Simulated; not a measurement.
# Cu_Al in AlN (P6_3mc), charge 0, part 2 of 2

How does the lattice of AlN (P6_3mc) respond to Cu_Al at charge 0, and which states lie at the filling edge? The model is a cell of 72 host atoms with 1 Al taken out and 1 Cu put in.

Plane-wave PAW DFT, r2SCAN; relaxation and single points of a defect supercell.

So far: The structure; Relaxation, r2SCAN.

**2. Relaxation, r2SCAN (continued)**

Level of this step: plane-wave PAW DFT, r2SCAN; relaxation of all atoms of a defect supercell; PAW set soft_1.

Step by step:

| step | energy less that of the first step (eV) | largest force component (eV/Å) |
| --- | --- | --- |
| 1 | 0.0000 | 2.4117 |
| 2 | -1.4719 | 1.3655 |
| 3 | -2.0968 | 1.1750 |
| 4 | -2.3781 | 0.5110 |
| 5 | -2.4057 | 0.2648 |
| 6 | -2.4068 | 0.2481 |
| 7 | -2.4161 | 0.0068 |
| 8 | -2.4161 | 0.0084 |

The atoms that moved most (Å, from the sites as typed, ahead of the random displacement, the mean shift of all atoms taken out):

| atom | dx | dy | dz | length |
| --- | --- | --- | --- | --- |
| N11 | -0.074 | -0.076 | -0.014 | 0.107 |
| N43 | 0.028 | 0.100 | -0.012 | 0.105 |
| Cu34 | -0.055 | 0.032 | -0.041 | 0.076 |
| N40 | -0.002 | 0.002 | 0.053 | 0.053 |
| N35 | 0.038 | -0.022 | -0.016 | 0.047 |
| Al66 | 0.018 | 0.016 | 0.009 | 0.026 |
| Al2 | -0.005 | -0.023 | 0.008 | 0.025 |
| Al26 | -0.017 | -0.007 | 0.010 | 0.021 |

The largest force component ends at 0.0084 eV/Å, within the tolerance of 0.02 eV/Å. The energy fell by 2.42 eV, counted from the randomly displaced start.

Neighbours of Cu34 at the end:

| atom | distance (Å) |
| --- | --- |
| N43 | 1.947 |
| N11 | 1.949 |
| N35 | 1.983 |
| N40 | 1.995 |
| Al41 | 3.020 |
| Al9 | 3.021 |
| N36 | 3.039 |
| Al42 | 3.058 |
| Al10 | 3.058 |
| Al33 | 3.079 |
| Al13 | 3.087 |
| Al45 | 3.088 |

**3. Single point**

The relaxed structure is kept and the sampling changed to a 2×2×2 shifted mesh. This run also reports how far each state near the gap is spread, and the spin density at the nuclei.

The sampling is now a 2×2×2 shifted mesh.

q0_M2.point/input.yaml reads:

```yaml
crystal:
  checkpoint: "../q0_M2.relax.run"
  host: checkpoint
basis:
  ecutwfc: 500
  xc_grid: 2
hamiltonian:
  xc: r2scan
  pseudopotentials: { kind: paw, paw: { folder: soft_1 } }
kpoints:
  mp_grid: { grid: [2, 2, 2], shift: [0.5, 0.5, 0.5] }
magnetization:
  spin_polarized: true
  initial_magnetization: 2
  spin_locking: { lock_magnetization: hard }
scf:
  occupations: { method: fermi_dirac, width: 0.01 }
  max_iter: 60
output:
  forces: true
  eigenvalues: true
  charged_corrections:
    epsilon: [4.49, 4.49, 4.72]
    static_epsilon: [8.15, 8.15, 9.65]
    defect_position: [0.444444, 0.555556, 0.499602]
  eigenstates: { localisation: true }
  populations: true
  efg: {}
  band_densities: [{ bands: [v1, v1] }, { bands: [c1, c1] }]
  write_density: true
  write_potential: true
  volumetric_format: npy
  elf: true
checkpoint:
  read: "../q0_M2.relax.run"
  write: "../q0_M2.point.run"
  compress: false
  write_wavefunctions: false
  write_every: 100000
```

On the command line:

```
dft run input.yaml --threads 4 --pin off --max-ram 15073MiB --backend cpu --events-out ev --progress --plain --runs-dir out
```

Numbers of over 12 decimals in the logs are rounded to 6 here.

The log of the run:

```text
[...]
crystal.checkpoint: the structure is that of <dir>, a `relax` run, at its step 8: its result, under r2scan at a charge of 0 e; 72 atoms read, 1 with a starting moment; crystal.structure_sha256 for this input is
[...]
Crystal: 72 atoms, lattice volume = 748.907 Å³
Basis set: ecut = 500 eV, 18913 PW (Γ), exchange–correlation on 144×144×150 points (8 copies of the dense FFT grid, shifted against one another)
Bands: 225, of which v1, the nominal top of the filled ones, is band 152 counted from 1 (151 counted from 0)
Symmetry: 1 space group operations
[...]
k-points: 4 of 8 (time reversal used)
[...]
Stability of the state it starts from, as read at its close in the collinear treatment: not read, because the mixer in use, unlike msr1, does not test its closes by its own steps (another_mixer); its run was given moments
Starting moments: Σ|m| = 2 μB on 1 of 72 sites; this step starts from the density that it was given
[...]
SCF iter   9: F=-39509.975295 eV  HF=-39509.975295 eV  |F-HF|=2.84e-8  |Δ(HF+E_count)|=   1.64e-7  Δρ=2.56e-6 (↑1.48e-6 ↓2.56e-6)  dr2=6.09e-8  dr2_τ=6.30e-10  dr2_m=5.41e-9  M=2.000 μB ∫|m|=2.170 μB  ethr=3.29e-11  ⟨swp⟩=6.6  Hψ=10099  notcnv=0
SCF 1 converged in 9 iterations: F = -39509.975295 eV  dr2 = 6.09e-8
[...]
this state was not tested for a lower state beside it, because the mixer in use, unlike msr1, does not test its closes by its own steps (another_mixer; see scf.mixing.algorithm and scf.lower_state_search)
SCF converged after 9 iterations
Magnetization: 2.0000 μB (153.0000 up, 151.0000 down)
Absolute magnetization: 2.1750 μB (∫|ρ↑−ρ↓|, with the PAW one-centre terms)
[...]
Per-site moments (μB) at R_I (Å): [(5.236092003024698e-6, 0.777271), (0.00021193, 0.761725), (0.000161605, 0.776058), [... 69 left out ...]
Free energy (F): -39509.975295 eV
[...]
Internal energy: -39509.975295 eV  (E = F + TS)
E sigma→0 (E₀):  -39509.975295 eV
Fermi energy:    7.935287 (↑ 10.002518, ↓ 7.935287) eV
[...]
--- Forces (eV/Å), atoms counted from 1 ---
  atom   1  Al     0.02164753    -0.01692980    -0.01943786
  atom   2  Al    -0.03557555    -0.00369081    -0.02218759
  [... 6 atoms left out ...]
  atom   9  Al     0.03184063    -0.01882048    -0.01850212
  [... 1 atom left out ...]
  atom  11  N      0.01887091     0.03682170    -0.00618810
  [... 1 atom left out ...]
  atom  13  Al     0.02100782    -0.02039452    -0.01712295
  [... 19 atoms left out ...]
  atom  33  Al     0.02283917    -0.01067411    -0.02867743
  atom  34  Cu    -0.01119091    -0.00765256    -0.01140846
  atom  35  N      0.04659433    -0.02082166     0.02203129
  [... 1 atom left out ...]
  atom  37  Al     0.03612792    -0.02306254    -0.01906394
  [... 2 atoms left out ...]
  atom  40  N     -0.03447395     0.01183275     0.03499739
  atom  41  Al     0.03261461    -0.01704728    -0.00818953
  [... 1 atom left out ...]
  atom  43  N     -0.01096359    -0.02652581    -0.02494301
  [... 29 atoms left out ...]
  max |Σ_I F_I| component: 8.81e-3 eV/Å
--- PAW observables at the nuclei: V_zz in 10²¹ V/m², potentials from the cell's mean, atoms counted from 1 ---
  [... 16 lines on atoms farther from the defect left out ...]
  atom   9  Al V_zz =    +0.452941   η = 0.3103   by run symmetry: allowed
            electrostatic potential = -1230.925405 V   contact ρ = 10108.197264 e/Å³   contact ρ_s (e/Å³): all electrons +0.019854, valence +0.017147
  [... 2 lines on atoms farther from the defect left out ...]
  atom  11  N  V_zz =    +2.272113   η = 0.5244   by run symmetry: allowed
[...]
atom  13  Al V_zz =    +0.785616   η = 0.2340   by run symmetry: allowed
[...]
atom  33  Al V_zz =    +0.690074   η = 0.4091   by run symmetry: allowed
[...]
atom  34  Cu V_zz =   +11.237026   η = 0.4076   by run symmetry: allowed
[...]
atom  35  N  V_zz =    +5.230242   η = 0.1583   by run symmetry: allowed
[...]
atom  37  Al V_zz =    +0.734951   η = 0.1525   by run symmetry: allowed
[...]
atom  40  N  V_zz =    +5.110506   η = 0.1203   by run symmetry: allowed
[...]
atom  41  Al V_zz =    +0.477807   η = 0.2960   by run symmetry: allowed
[...]
atom  43  N  V_zz =    +2.362330   η = 0.5096   by run symmetry: allowed
[...]
--- Band table (eV; the first three rows and the last of 8) ---
[...]
[... further k-points left out ...]
--- Löwdin populations: 72 sites ---
  site symbol       q [e]    m [muB]
     0     Al      1.8642    -0.0002
     1     Al      1.8774    -0.0041
  [... 6 atoms left out ...]
     8     Al      1.8883    -0.0019
  [... 1 atom left out ...]
    10      N      6.0885     0.1920
  [... 1 atom left out ...]
    12     Al      1.8805    -0.0070
  [... 19 atoms left out ...]
    32     Al      1.8844    -0.0046
    33     Cu     17.6889     0.6728
    34      N      5.9875     0.3864
  [... 1 atom left out ...]
    36     Al      1.8777    -0.0062
  [... 2 atoms left out ...]
    39      N      5.9870     0.3853
    40     Al      1.8883    -0.0020
  [... 1 atom left out ...]
    42      N      6.0853     0.1986
  [... 29 atoms left out ...]
  spilling = 0.008228 (of n_electrons = 304.000000)
--- Band densities, each state counted as filled ---
  window                                       electrons  max residual (eV)  cut levels
  bands: [v1, v1]                    1.000000 + 1.000000             2.9e-5           0
  bands: [c1, c1]                    1.000000 + 1.000000             2.4e-5           0
```

It took 2.3 min on 4 threads of Intel Xeon Platinum 8375C at 2.90GHz (Ice Lake), shared host; peak memory 4.8 GiB.

Under r2SCAN at a 2×2×2 shifted mesh the largest force component on this structure is 0.07 eV/Å.

From eigenstates.tsv, first k-point; energies on the run's zero. The participation number counts the atoms that a state is spread over, of 72; bands count from 0.

| spin | band | energy (eV) | occupation | participation | largest share on | share |
| --- | --- | --- | --- | --- | --- | --- |
| down | 145 | 6.541 | 1.00 | 29.5 | Cu34 | 0.10 |
| down | 146 | 6.564 | 1.00 | 43.1 | N71 | 0.04 |
| down | 147 | 6.602 | 1.00 | 36.7 | N36 | 0.06 |
| down | 148 | 6.694 | 1.00 | 37.8 | Cu34 | 0.06 |
| down | 149 | 6.765 | 1.00 | 40.7 | N11 | 0.05 |
| down | 150 | 7.449 | 1.00 | 5.2 | Cu34 | 0.35 |
| down | 151 | 8.162 | 0.00 | 4.3 | Cu34 | 0.40 |
| down | 152 | 8.274 | 0.00 | 4.4 | Cu34 | 0.40 |
| down | 153 | 12.992 | 0.00 | 67.4 | Al1 | 0.02 |
| down | 154 | 13.024 | 0.00 | 65.8 | Al38 | 0.03 |
| down | 155 | 13.147 | 0.00 | 69.1 | N63 | 0.02 |
| up | 147 | 6.528 | 1.00 | 44.0 | N52 | 0.04 |
| up | 148 | 6.642 | 1.00 | 40.8 | N48 | 0.04 |
| up | 149 | 6.710 | 1.00 | 39.7 | N51 | 0.04 |
| up | 150 | 6.951 | 1.00 | 10.6 | N35 | 0.20 |
| up | 151 | 7.125 | 1.00 | 8.4 | Cu34 | 0.21 |
| up | 152 | 7.153 | 1.00 | 7.1 | Cu34 | 0.27 |
| up | 153 | 12.983 | 0.00 | 67.6 | Al61 | 0.02 |
| up | 154 | 13.011 | 0.00 | 66.4 | Al38 | 0.03 |
| up | 155 | 13.112 | 0.00 | 69.1 | N64 | 0.02 |
| up | 156 | 13.250 | 0.00 | 63.2 | Al22 | 0.03 |
| up | 157 | 13.298 | 0.00 | 62.0 | Al57 | 0.03 |

Under r2SCAN at the first k-point of a 2×2×2 shifted mesh, the highest filled state is spin down, spread over 5 of 72 atoms, and the lowest empty one, 0.71 eV above it, is spin down, spread over 4 of 72 atoms.

Löwdin populations of the atoms near the centre, and their excess over far atoms of the same element, which can also hold differences between inequivalent host sites (the log counts sites from 0):

| atom | distance from the centre (Å) | electrons | excess |
| --- | --- | --- | --- |
| Cu34 | 0.07 | 17.689 | - |
| N35 | 1.93 | 5.988 | -0.080 |
| N40 | 1.96 | 5.987 | -0.081 |
| N11 | 1.98 | 6.089 | 0.021 |
| N43 | 1.99 | 6.085 | 0.018 |
| Al9 | 3.07 | 1.888 | 0.024 |
| Al13 | 3.07 | 1.881 | 0.016 |
| Al41 | 3.07 | 1.888 | 0.024 |

The largest moments in the atoms' spheres: Cu34 0.77, N40 0.25, N35 0.24, N43 0.13, N11 0.13, N27 0.02 μB.

Contact couplings A = (2/3) μ0 ge μB gN μN ρs / (2S h), for each element's most abundant magnetic isotope:

| atom | isotope | distance from the centre (Å) | contact spin density (e/Å³) | A (MHz) |
| --- | --- | --- | --- | --- |
| Cu34 | 63Cu | 0.07 | -1.62 | -142.3 |
| N40 | 14N | 1.96 | 0.622 | 14.9 |
| N35 | 14N | 1.93 | 0.614 | 14.7 |
| Al13 | 27Al | 3.07 | -0.0755 | -6.5 |
| Al45 | 27Al | 3.08 | -0.0753 | -6.5 |
| N43 | 14N | 1.99 | 0.244 | 5.8 |
| Al58 | 27Al | 3.11 | -0.0653 | -5.6 |
| N11 | 14N | 1.98 | 0.233 | 5.6 |
| Al26 | 27Al | 3.10 | -0.0638 | -5.5 |
| Al10 | 27Al | 3.11 | 0.0565 | 4.9 |

Spin density in the ac plane at fractional y = 0.556, through the centre, with atoms of Al and N and Cu within 0.45 Å of it.

Values in e/Å³, 13 rows by 16 columns, each cell a mean:
```
0.0 0.0 0.0 0.0 0.0 0.0 0.0 0.0 0.0 0.0 0.0 0.0 0.0 0.0 0.0 0.0
0.0 0.0 0.0 0.0 0.0 0.0 0.0 0.0 0.0 0.0 0.0 0.0 0.0 0.0 0.0 0.0
0.0 0.0 0.0 0.0 0.0 0.0 0.0 0.1 0.0 0.0 0.0 0.0 0.0 0.0 0.0 0.0
0.0 0.0 0.0 0.0 0.0 0.0 0.1 0.2 0.0 0.0 0.0 0.0 0.0 0.0 0.0 0.0
0.0 0.0 0.0 0.0 0.0 0.0 0.1 0.3 0.0 0.0 0.0 0.0 0.0 0.0 0.0 0.0
0.0 0.0 0.0 0.0 0.0 0.0 0.1 0.2 0.0 0.0 0.0 0.0 0.0 0.0 0.0 0.0
0.0 0.0 0.0 0.0 0.0 0.0 0.7 1.5 0.1 0.0 0.0 0.0 0.0 0.0 0.0 0.0
0.0 0.0 0.0 0.0 0.0 0.0 0.1 0.2 0.0 0.0 0.0 0.0 0.0 0.0 0.0 0.0
0.0 0.0 0.0 0.0 0.0 0.0 0.0 0.0 0.0 0.0 0.0 0.0 0.0 0.0 0.0 0.0
0.0 0.0 0.0 0.0 0.0 0.0 0.0 0.0 0.0 0.0 0.0 0.0 0.0 0.0 0.0 0.0
0.0 0.0 0.0 0.0 0.0 0.0 0.0 0.0 0.0 0.0 0.0 0.0 0.0 0.0 0.0 0.0
0.0 0.0 0.0 0.0 0.0 0.0 0.0 0.0 0.0 0.0 0.0 0.0 0.0 0.0 0.0 0.0
0.0 0.0 0.0 0.0 0.0 0.0 0.0 0.0 0.0 0.0 0.0 0.0 0.0 0.0 0.0 0.0
```
Columns run along a (9.3 Å), rows up along c (10.0 Å). Atoms in or near the plane, at fractional coordinates: Al at (0.11, 0.50), N at (0.11, 0.19), Al at (0.11, 0.00), N at (0.11, 0.69), Cu at (0.44, 0.50), N at (0.44, 0.19), Al at (0.44, 0.00), N at (0.45, 0.70), Al at (0.78, 0.50), N at (0.78, 0.19), Al at (0.78, 0.00), N at (0.78, 0.69).

ELF in the ac plane at fractional y = 0.556, through the centre, with atoms of Al and N and Cu within 0.45 Å of it. It is the smooth field of the valence electrons, not physical close to the nuclei.

Ten even steps from '0' (0.02) to '9' (0.85), each cell a mean:
```
83001788871003888850005888
74002788872004788861016888
52001467641002567531013576
10000134310001234210001243
24554211124444211134543111
78889831488888721589898512
99659951699459942798489723
89438951598359832796269723
69999730268888511589998511
37998410023333100269995200
11221111111111111112221222
51000465212741135620103677
83001787312531268860006888
74002677411111368861016888
52001466420001367631013576
20000123210000134210001243
24454211134544211134543111
78889841489888721589898512
99659962599469932798489723
89438951598249832796269723
69999730379999621589998511
37998410148997300269996200
11222122212221122112221222
51000467640001577620102677
```
Columns run along a (9.3 Å), rows up along c (10.0 Å). Atoms in or near the plane, at fractional coordinates: Al at (0.11, 0.50), N at (0.11, 0.19), Al at (0.11, 0.00), N at (0.11, 0.69), Cu at (0.44, 0.50), N at (0.44, 0.19), Al at (0.44, 0.00), N at (0.45, 0.70), Al at (0.78, 0.50), N at (0.78, 0.19), Al at (0.78, 0.00), N at (0.78, 0.69).

Electrostatic potential energy in the ac plane at fractional y = 0.556, through the centre, with atoms of Al and N and Cu within 0.45 Å of it. With pseudopotentials it is smooth inside the atoms' cores, unlike the true potential.

Ten even steps from '_' (-41 eV) to '@' (11 eV), each cell a mean:
```
%%**%%@@####@@@@@@####@@%%**%%@@@@%%##%%@@%%**%%@@@@
@@##****##%%@@@@@@%%##****##@@@@@@@@%%******%%@@@@@@
@@@@%%%%@@@@@@@@@@@@@@%%%%@@@@@@@@@@@@@@%%@@@@@@@@@@
@@@@@@@@@@@@@@@@@@@@@@@@@@@@@@@@@@@@@@@@@@@@@@@@@@@@
@@@@@@@@@@@@%%%%%%@@@@@@@@@@@@%%%%%%@@@@@@@@@@%%%%%%
%%@@####%%@@####%%@@%%****%%%%####%%@@%%##%%@@%%####
%%**....==%%%%##%%%%==__..**%%%%##%%##--__--##%%##%%
@@++____--%%@@@@@@%%--__..++@@@@@@@@##::__..##@@@@@@
@@%%++==##@@@@@@@@@@##++**%%@@@@@@@@@@**==**@@@@@@@@
@@%%####%%@@@@@@@@@@%%##%%@@@@@@@@@@@@%%##%%@@@@@@@@
%%**####**##@@@@@@##--..::**@@@@@@@@####%%####@@@@@@
####@@@@%%##@@@@@@++______--%%@@@@%%**@@@@@@**%%@@@@
%%**%%@@####@@@@@@**______--%%@@@@%%##%%@@%%##%%@@@@
@@##****##%%@@@@@@%%++::==##@@@@@@@@%%******%%@@@@@@
@@@@%%%%@@@@@@@@@@@@@@%%@@@@@@@@@@@@@@@@%%@@@@@@@@@@
@@@@@@@@@@@@@@@@@@@@@@@@@@@@@@@@@@@@@@@@@@@@@@@@@@@@
@@@@@@@@@@@@%%%%%%@@@@@@@@@@@@%%%%%%@@@@@@@@@@%%%%%%
%%@@####%%@@####%%@@%%####@@%%####%%@@%%##%%@@%%####
%%**....==%%%%##%%%%==....**%%####%%##--__--##%%##%%
@@++____--%%@@@@@@%%--____++@@@@@@@@##::__..##@@@@@@
@@%%++==##@@@@@@@@@@##==++%%@@@@@@@@@@**==**@@@@@@@@
@@%%####%%@@@@@@@@@@%%####%%@@@@@@@@@@%%##%%@@@@@@@@
%%**####**##@@@@@@%%**####**%%@@@@@@##########@@@@@@
####@@@@%%##@@@@@@##%%@@@@####@@@@%%**@@@@@@**%%@@@@
```
Columns run along a (9.3 Å; values clipped at the 3rd and 97th percentile), rows up along c (10.0 Å). Atoms in or near the plane, at fractional coordinates: Al at (0.11, 0.50), N at (0.11, 0.19), Al at (0.11, 0.00), N at (0.11, 0.69), Cu at (0.44, 0.50), N at (0.44, 0.19), Al at (0.44, 0.00), N at (0.45, 0.70), Al at (0.78, 0.50), N at (0.78, 0.19), Al at (0.78, 0.00), N at (0.78, 0.69).

From the caveats of place-levels on the r2SCAN run of this state at a 2×2×2 shifted mesh, each cut to its opening words:

- charge 0 (2 μB): flagged: stability check not made

**4. What came out**

```yaml
charge: 0
total_moment: 2.00 μB, locked in the input
energy_gained_in_the_first_finished_relaxation_of_this_state_as_set_up: 2.42 eV, from the randomly displaced start
largest_displacement_from_the_ideal_sites: 0.11 Å
neighbours_of_cu34: N 1.95, N 1.95, N 1.98, N 1.99, Al 3.02, Al 3.02, N 3.04, Al 3.06, Al 3.06, Al 3.08 Å
move_of_cu34_off_its_site: 0.08 Å
highest_filled_state_at_the_first_k_point: spin down, spread over 5 of 72 atoms
lowest_empty_state_at_the_first_k_point: 0.71 eV above it, spin down, spread over 4 of 72 atoms
largest_moment_in_an_atom_s_sphere: 0.77 μB on Cu34
largest_contact_hyperfine_coupling: -142 MHz (63Cu, Cu34)
```

At charge 0 the cell relaxes by 2.42 eV from its start (a figure that depends in part on that start) in its first finished relaxation; after the last one (r2SCAN) atoms stand up to 0.11 Å from the ideal sites; at the first k-point the highest filled state is spread over 5 of 72 atoms and the lowest empty one lies 0.71 eV above it. place-levels (r2SCAN) holds charge 0 at 2 μB (lowest) and 0 μB (0.55 eV over the lowest), and puts (+1/0) at 0.39 eV and (0/−1) at 1.46 eV above the valence top, with a gap of 4.88 eV. The energy fell by 2.416 eV from the randomly displaced start; against the sites as typed, N11 ends farthest off, by 0.11 Å, once the mean shift is taken out. Limits: r2SCAN makes the gap too small and tends to spread out bound carriers.

[Logs are printed without paths, hosts, clocks, repeated set-up lines and the standing remarks that a program may print on its own settings, such as how far it seeks lower states.]

[Hosts, paths, dates, database ids (printed as entryN), source tags and the programs' standing remarks are cut or masked in the printed files.]

[A defect's name tells the site on which it was built; relaxed atoms can leave that site.]

[For some hosts the program warned that the k-mesh of the response run may be too coarse for force constants and the static dielectric constant; such warnings are not shown here.]
